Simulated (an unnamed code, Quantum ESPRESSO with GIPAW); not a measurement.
# Working through the 13C shielding tensor of K2CO3

A GIPAW calculation (PBEsol, plane-wave PAW, Quantum ESPRESSO with GIPAW in a patched development version; no macroscopic shape term) gives this shielding tensor, in ppm and Cartesian axes, for one C site of K2CO3 (atom 11; CO3; site symmetry 2):

```
    -24.23        0.00       16.99
      0.00      -29.64        0.00
     16.76        0.00       31.80
```

The cell is the C2/c form of a database entry, atoms relaxed, static and at 0 K.

Shifts follow from reference lines fitted to measured solids with this functional and these files. 13C: δ = (162.2 − σ), zero at TMS, fitted to 6 measured values, from C, KHCO3, Li2CO3, MgCO3, Na2CO3 and SiC, with a scatter of 0.77 ppm r.m.s., on σ without the shape term. Kinds of site that fitted badly were split off after the misses were seen, so the scatter is that of the points kept.

**Task.** Find the isotropic shielding, the principal values, span and skew, and the reduced anisotropy and asymmetry, and turn them into shifts.

1. The isotropic value is a third of the trace: (-24.23 − 29.64 + 31.80) / 3 = -7.4 ppm.

2. Line positions depend to first order on the symmetric part alone, (σ + σᵀ)/2. The antisymmetric part, at most 0.1 ppm here, drops out. Less the isotropic value, the symmetric part is

```
    -16.87        0.00       16.88
      0.00      -22.28        0.00
     16.88        0.00       39.16
```

3. For this traceless matrix D, let p = tr(D²)/6 = 480.7 and q = det(D)/2 = 10534. With φ = arccos(q / p^(3/2)) / 3 = 0.54°, the eigenvalues are 2√p cos(φ + 120°·m): 43.8, -21.6 and -22.3. So σ11 = -29.6, σ22 = -28.9 and σ33 = 36.5 ppm.

4. Span Ω = σ33 − σ11 = 66.1 ppm. Skew κ = 3(σ_iso − σ22)/Ω = 0.98.

5. In the Haeberlen order, zz is the value farthest from σ_iso (36.5), yy the nearest (-28.9). The reduced anisotropy is σ_zz − σ_iso = 43.8 ppm and η = (σ_yy − σ_xx)/(σ_zz − σ_iso) = 0.02.

6. On the shift scale δ = (162.2 − σ): δ_iso = 169.6 ppm, δ11 = 191.9, δ22 = 191.1, δ33 = 125.7 ppm. From the shielding alone, a static powder pattern of a rigid site has its edges at δ11 and δ33 and its peak at δ22. The line's scatter, 0.77 ppm, is the least error to expect on δ_iso.

Wall times in the study that this comes from, which may hold more runs than are used here (PBEsol, K2CO3, 12 atoms, k-mesh 5×5×4, cutoff 55 Ry), all on 8 MPI ranks of Arm Neoverse N1, shared host:

| program | run | wall time |
| --- | --- | --- |
| Quantum ESPRESSO's pw.x | SCF | 6.2 min |
| Quantum ESPRESSO's gipaw.x | NMR shieldings | 50 min |

Each time is that of one step. Some steps read the files of earlier runs, which need not all be listed here.

[Banner, clock, file and message-heading lines were taken out of the pw.x and gipaw.x logs.]

[Logs are printed without paths, hosts, clocks, repeated set-up lines and the standing remarks that a program may print on its own settings, such as how far it seeks lower states.]

[Hosts, paths, dates, database ids (printed as entryN), source tags and the programs' standing remarks are cut or masked in the printed files.]

[This study's Quantum ESPRESSO runs used a patched development version (8.0dev).]
